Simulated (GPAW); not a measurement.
**A GW run on ZrS2 (P-3m1) in GPAW, with inputs changed**

A base run on ZrS2 (P-3m1), then changed inputs.

Main program and level: GPAW 26.7.0; LDA and many-body steps on it, plane waves.

### Step 1. The starting structure

Symmetry: P-3m1, No. 164, trigonal system. The conventional cell has a = 3.691 Å, b = 3.691 Å, c = 6.041 Å, α = 90.00°, β = 90.00°, γ = 120.00°. Zr has 6 S at 2.57 Å nearest. S has 3 Zr at 2.57 Å nearest. Farther neighbours and most contacts between anions are not listed.

As a file:

```
Zr S
1.0
     3.69138    0.00000    0.00000
    -1.84569    3.19683    0.00000
     0.00000    0.00000    6.04108
Zr S
1 2
Direct
  0.00000 0.00000 0.00000
  0.66667 0.33333 0.76209
  0.33333 0.66667 0.23791
```

The cell and positions are those that the Materials Project relaxed with its own functionals (PBE, PBE+U or r2SCAN), kept fixed.

### Step 2. Base

This step: GPAW 26.7.0; G0W0 on LDA, plane waves, PAW.

Now the one-shot GW correction: screening in the RPA, then the self-energy of the levels asked for.

run.py reads:

```python
import json
import numpy as np
from gpaw.mpi import world
from gpaw.response.g0w0 import G0W0

gw = G0W0('full.gpw',
    filename='gw',
    kpts=[0, 3],
    bands=(10, 14),
    ecut=60,
    nbands=75,
    integrate_gamma='WS',
    ppa=True)
gw.calculate()
res = {mode: {k: v for k, v in r.items() if k != 'sigma_eskwn'}
       for mode, r in gw.all_results.items()}

if world.rank == 0:
    with open('result.json', 'w') as f:
        json.dump(res, f, default=lambda x: x.tolist())
```

Command:

```bash
> mpirun -n 4 gpaw python run.py
```

Numbers of over 12 decimals in the logs are rounded to 6 here.

The program printed:

```text
Using integrator: PointIntegrator
FrequencyGridDescriptor(from 0.000+0.000j to 0.000+27.211j eV, 2 points)
Nonperiodic BCs:  [False False False]
Using integrator: PointIntegrator
FrequencyGridDescriptor(from 0.000+0.000j to 0.000+27.211j eV, 2 points)
Nonperiodic BCs:  [False False False]
  ___  _ _ _
 |   || | | |
 | | || | | |
 |__ ||_____|
 |___|

BZ k-points: Symmetries present (total): 12

  [... matrices ...]
18 k-points: 3 x 3 x 2 Monkhorst-Pack grid + [0.000000,0.000000,1/4]
6 k-points in the irreducible part of the Brillouin zone
       k-points in crystal coordinates                weights
   0:     0.00000000    0.00000000    0.00000000          1/18
   1:     0.00000000    0.00000000    0.50000000          1/18
   2:     0.33333333    0.00000000    0.00000000          6/18
   3:     0.33333333    0.00000000    0.50000000          6/18
   4:     0.33333333    0.33333333    0.00000000          2/18
   5:     0.33333333    0.33333333    0.50000000          2/18

Distributing spins, k-points and bands (1 x 2 x 4) over 4 processes
Number of blocks: 1

Quasi particle states:
k-points (IBZ indices): [0, 3]
Band range: (10, 14)
  [... matrices ...]
Computational parameters:
Plane wave cut-off: 60 eV
Number of bands: 75
Coulomb cutoff: None
Broadening: 0.1 eV

fxc modes: GW
Kernel: RPA
Using Godby-Needs plasmon-pole approximation:
  Fitting energy: i*E0, E0 = 1.000 Hartree
Summing all q:

Calculating screened Coulomb potential
No Coulomb truncation
FrequencyGridDescriptor(from 0.000+0.000j to 0.000+27.211j eV, 2 points)
Removing empty qpoint cache files...

Calculating chi0 body with:
    Ground state adapter containing:
    Number of spins: 1
    Number of kpoints: 18
    Number of irreducible kpoints: 6
    Number of completely occupied states: 12
    Number of partially occupied states: 12
    Occupied states memory: 2.197265625 M / cpu

    Linear response parametrization:
    q_c: [0.0, 0.0, 0.0]
    Number of frequency points: 2
    Planewave cutoff: 60.0
    Number of bands: 75
    Number of planewaves: 73
    Broadening (eta): 1e-06
    comm.size: 4
    kncomm.size: 4
    blockcomm.size: 1

    Memory estimate of potentially large arrays:
        chi0_wGG: 0.162628 M / cpu
Integrating chi0 body.

Symmetries of q_c:
    Direct symmetries (Uq -> q): 12
    Indirect symmetries (TUq -> q): 0
In total 12 allowed symmetries.

  [... matrices ...]
6 groups of equivalent kpoints. 66.666667% reduction.

Integral kind: response function
Integrating chi0 head and wings.

Symmetries of q_c:
    Direct symmetries (Uq -> q): 12
    Indirect symmetries (TUq -> q): 0
In total 12 allowed symmetries.

  [... matrices ...]
6 groups of equivalent kpoints. 66.666667% reduction.

Integral kind: response function wings

Calculating chi0 body with:
    Ground state adapter containing:
    Number of spins: 1
    Number of kpoints: 18
    Number of irreducible kpoints: 6
    Number of completely occupied states: 12
    Number of partially occupied states: 12
    Occupied states memory: 2.197265625 M / cpu

[... the further q-points ...]

Results:
f:      Occupation numbers
eps:     KS-eigenvalues [eV]
vxc:     KS vxc [eV]
exx:     Exact exchange [eV]
sigma:   Self-energies [eV]
dsigma:  Self-energy derivatives
Z:       Renormalization factors
qp:      QP-energies [eV]

k-point 0 (0): (0.000, 0.000, 0.000)                GW
band       f     eps     vxc     exx   sigma  dsigma       Z      qp
                                                                   GW
  10   1.000   4.255 -16.063 -18.442   2.386  -0.287   0.777   4.260
  11   1.000   4.285 -15.598 -17.724   2.201  -0.290   0.775   4.343
  12   0.000   5.808 -16.248 -10.100  -4.380  -0.270   0.787   7.199
  13   0.000   5.808 -16.248 -10.100  -4.381  -0.270   0.787   7.199

k-point 1 (3): (0.333, 0.000, 0.500)                GW
band       f     eps     vxc     exx   sigma  dsigma       Z      qp
                                                                   GW
  10   1.000   3.286 -15.540 -18.056   2.458  -0.291   0.774   3.242
  11   1.000   3.548 -15.219 -17.750   2.483  -0.294   0.773   3.510
  12   0.000   5.444 -15.014  -9.659  -3.914  -0.267   0.789   6.581
  13   0.000   7.269 -17.592 -10.900  -4.764  -0.289   0.776   8.764
```

Wall time 12 s (4 MPI ranks of Arm Neoverse V1, shared host); peak memory 1.1 GiB; 49 s of CPU time.

This step gave:

```
G0W0 gap on the points computed              : 2.239 eV
least direct G0W0 gap on the computed points : 2.856 eV
Z at the valence top                         : 0.7755
Z at the conduction bottom                   : 0.7893
starting gap on the mesh                     : 1.159 eV
k of the valence top                         : 0, 0, 0
k of the conduction bottom                   : 0.3333, 0, 0.5
```

The gap on the mesh goes from 1.16 eV to 2.24 eV, a correction of +1.08 eV.

### Step 3. Low response cutoff

Edit run.py of step 2 so:

```diff
@@ -9,4 +9,4 @@
     bands=(10, 14),
-    ecut=60,
-    nbands=75,
+    ecut=20,
+    nbands=115,
     integrate_gamma='WS',
```

Command:

```bash
> mpirun -n 4 gpaw python run.py
```

The program printed:

```text
Using integrator: PointIntegrator
FrequencyGridDescriptor(from 0.000+0.000j to 0.000+27.211j eV, 2 points)
Nonperiodic BCs:  [False False False]
Using integrator: PointIntegrator
FrequencyGridDescriptor(from 0.000+0.000j to 0.000+27.211j eV, 2 points)
Nonperiodic BCs:  [False False False]
  ___  _ _ _
 |   || | | |
 | | || | | |
 |__ ||_____|
 |___|

BZ k-points: Symmetries present (total): 12

  [... matrices ...]
18 k-points: 3 x 3 x 2 Monkhorst-Pack grid + [0.000000,0.000000,1/4]
6 k-points in the irreducible part of the Brillouin zone
       k-points in crystal coordinates                weights
   0:     0.00000000    0.00000000    0.00000000          1/18
   1:     0.00000000    0.00000000    0.50000000          1/18
   2:     0.33333333    0.00000000    0.00000000          6/18
   3:     0.33333333    0.00000000    0.50000000          6/18
   4:     0.33333333    0.33333333    0.00000000          2/18
   5:     0.33333333    0.33333333    0.50000000          2/18

Distributing spins, k-points and bands (1 x 2 x 4) over 4 processes
Number of blocks: 1

Quasi particle states:
k-points (IBZ indices): [0, 3]
Band range: (10, 14)
  [... matrices ...]
Computational parameters:
Plane wave cut-off: 20 eV
Number of bands: 115
Coulomb cutoff: None
Broadening: 0.1 eV

fxc modes: GW
Kernel: RPA
Using Godby-Needs plasmon-pole approximation:
  Fitting energy: i*E0, E0 = 1.000 Hartree
Summing all q:

Calculating screened Coulomb potential
No Coulomb truncation
FrequencyGridDescriptor(from 0.000+0.000j to 0.000+27.211j eV, 2 points)
Removing empty qpoint cache files...

Calculating chi0 body with:
    Ground state adapter containing:
    Number of spins: 1
    Number of kpoints: 18
    Number of irreducible kpoints: 6
    Number of completely occupied states: 12
[...]
q_c: [0.0, 0.0, 0.0]
    Number of frequency points: 2
    Planewave cutoff: 20.0
    Number of bands: 115
    Number of planewaves: 23
    Broadening (eta): 1e-06
    comm.size: 4
    kncomm.size: 4
    blockcomm.size: 1

    Memory estimate of potentially large arrays:
        chi0_wGG: 0.016144 M / cpu
Integrating chi0 body.

Symmetries of q_c:
    Direct symmetries (Uq -> q): 12
    Indirect symmetries (TUq -> q): 0
In total 12 allowed symmetries.

  [... matrices ...]
6 groups of equivalent kpoints. 66.666667% reduction.

Integral kind: response function
Integrating chi0 head and wings.

Symmetries of q_c:
    Direct symmetries (Uq -> q): 12
    Indirect symmetries (TUq -> q): 0
In total 12 allowed symmetries.

  [... matrices ...]
6 groups of equivalent kpoints. 66.666667% reduction.

Integral kind: response function wings

Calculating chi0 body with:
    Ground state adapter containing:
    Number of spins: 1
    Number of kpoints: 18
    Number of irreducible kpoints: 6
    Number of completely occupied states: 12
    Number of partially occupied states: 12
    Occupied states memory: 2.197265625 M / cpu

[... the further q-points ...]

Results:
f:      Occupation numbers
eps:     KS-eigenvalues [eV]
vxc:     KS vxc [eV]
exx:     Exact exchange [eV]
sigma:   Self-energies [eV]
dsigma:  Self-energy derivatives
Z:       Renormalization factors
qp:      QP-energies [eV]

k-point 0 (0): (0.000, 0.000, 0.000)                GW
band       f     eps     vxc     exx   sigma  dsigma       Z      qp
                                                                   GW
  10   1.000   4.255 -16.063 -18.442   2.642  -0.250   0.800   4.465
  11   1.000   4.285 -15.598 -17.724   2.452  -0.251   0.800   4.545
  12   0.000   5.808 -16.248 -10.100  -4.182  -0.254   0.798   7.376
[...]
k-point 1 (3): (0.333, 0.000, 0.500)                GW
band       f     eps     vxc     exx   sigma  dsigma       Z      qp
                                                                   GW
[...]
12   0.000   5.444 -15.014  -9.659  -3.737  -0.249   0.801   6.739
  13   0.000   7.269 -17.592 -10.900  -4.539  -0.270   0.787   8.964
```

Run time: 10 s. Hardware: 4 MPI ranks; peak memory 1.2 GiB.

This step gave:

```
G0W0 gap on the points computed              : 2.194 eV
least direct G0W0 gap on the computed points : 2.830 eV
Z at the valence top                         : 0.7996
Z at the conduction bottom                   : 0.8008
starting gap on the mesh                     : 1.159 eV
k of the valence top                         : 0, 0, 0
k of the conduction bottom                   : 0.3333, 0, 0.5
```

### Step 4. More bands than the file holds

Edit run.py of step 3 so:

```diff
@@ -9,4 +9,4 @@
     bands=(10, 14),
-    ecut=20,
-    nbands=115,
+    ecut=80,
+    nbands=1401,
     integrate_gamma='WS',
```

Command:

```bash
> mpirun -n 4 gpaw python run.py
```

The program printed:

```text
Using integrator: PointIntegrator
FrequencyGridDescriptor(from 0.000+0.000j to 0.000+27.211j eV, 2 points)
Nonperiodic BCs:  [False False False]
Using integrator: PointIntegrator
FrequencyGridDescriptor(from 0.000+0.000j to 0.000+27.211j eV, 2 points)
Nonperiodic BCs:  [False False False]
  ___  _ _ _
 |   || | | |
 | | || | | |
 |__ ||_____|
 |___|

BZ k-points: Symmetries present (total): 12

  [... matrices ...]
18 k-points: 3 x 3 x 2 Monkhorst-Pack grid + [0.000000,0.000000,1/4]
6 k-points in the irreducible part of the Brillouin zone
       k-points in crystal coordinates                weights
   0:     0.00000000    0.00000000    0.00000000          1/18
   1:     0.00000000    0.00000000    0.50000000          1/18
   2:     0.33333333    0.00000000    0.00000000          6/18
   3:     0.33333333    0.00000000    0.50000000          6/18
   4:     0.33333333    0.33333333    0.00000000          2/18
   5:     0.33333333    0.33333333    0.50000000          2/18

Distributing spins, k-points and bands (1 x 2 x 4) over 4 processes
Number of blocks: 1

Quasi particle states:
k-points (IBZ indices): [0, 3]
Band range: (10, 14)
  [... matrices ...]
Computational parameters:
Plane wave cut-off: 80 eV
Number of bands: 1401
Coulomb cutoff: None
Broadening: 0.1 eV

fxc modes: GW
Kernel: RPA
Using Godby-Needs plasmon-pole approximation:
  Fitting energy: i*E0, E0 = 1.000 Hartree
Summing all q:

Calculating screened Coulomb potential
No Coulomb truncation
FrequencyGridDescriptor(from 0.000+0.000j to 0.000+27.211j eV, 2 points)
Removing empty qpoint cache files...

Calculating chi0 body with:
    Ground state adapter containing:
    Number of spins: 1
    Number of kpoints: 18
    Number of irreducible kpoints: 6
    Number of completely occupied states: 12
    Number of partially occupied states: 12
    Occupied states memory: 2.197265625 M / cpu

    Linear response parametrization:
    q_c: [0.0, 0.0, 0.0]
    Number of frequency points: 2
    Planewave cutoff: 80.0
    Number of bands: 1401
    Number of planewaves: 111
    Broadening (eta): 1e-06
    comm.size: 4
    kncomm.size: 4
    blockcomm.size: 1

    Memory estimate of potentially large arrays:
        chi0_wGG: 0.376007 M / cpu
Integrating chi0 body.

Symmetries of q_c:
    Direct symmetries (Uq -> q): 12
    Indirect symmetries (TUq -> q): 0
In total 12 allowed symmetries.

  [... matrices ...]
6 groups of equivalent kpoints. 66.666667% reduction.

Integral kind: response function

--- the script ended with ---
AssertionError: Increase GS-nbands or decrease chi0-nbands!
```

Elapsed: 13 s, on 4 MPI ranks; peak memory 0.99 GiB.

The run stopped with an error after 13 s.

The program's words: AssertionError: Increase GS-nbands or decrease chi0-nbands!

The fault put into this input: more bands than the file holds.

### Step 5. Side by side

Times are wall times on 4 MPI ranks of Arm Neoverse V1, shared host, good to a factor of about two.

| run | mesh | bands | screening cutoff (eV) | DFT gap (eV) | gap on the mesh (eV) | direct (eV) | time |
| --- | --- | --- | --- | --- | --- | --- | --- |
| base | 3×3×2 | 75 | 60 | 1.159 | 2.239 | 2.856 | 12 s |
| low response cutoff | 3×3×2 | 115 | 20 | 1.159 | 2.194 | 2.830 | 10 s |

### Step 6. Outcome

| Item | Value |
| --- | --- |
| base | 2.239 eV |
| low response cutoff | 2.194 eV |
| known limits | not at the basis limit; no spin-orbit coupling; coarse k mesh |

**Reading.** Low response cutoff: −0.045 eV against base (keys changed: ecut_chi and nbands; the shift is their joint effect). Bands and cutoff are finite, so the gap is not at the basis limit. The miss can reach some tenths of an eV and take either sign; the mesh is an error of its own. These stock PAW sets were not made for GW. In the G0W0 runs levels were corrected at 2 k points alone, so a gap called «on the mesh» is the least over those, and an edge elsewhere would be missed. A denser mesh or path gives a starting gap of 0.95 eV: the GW mesh misses a band edge, so its gaps are not the fundamental one. The 3×3×2 mesh is coarse for this cell, which bears on the long-range parts of exchange and screening. The many-body steps are scalar-relativistic: spin-orbit coupling is not in them.

[Paths, hosts, dates, memory and timing lines, banners, echoed tables and standing remarks are left out of the program output.]

[Logs are printed without paths, hosts, clocks, repeated set-up lines and the standing remarks that a program may print on its own settings, such as how far it seeks lower states.]

[Runs of the session that timed out or met a known fault of the program may be left out.]

[Hosts, paths, dates, database ids (printed as entryN), source tags and the programs' standing remarks are cut or masked in the printed files.]
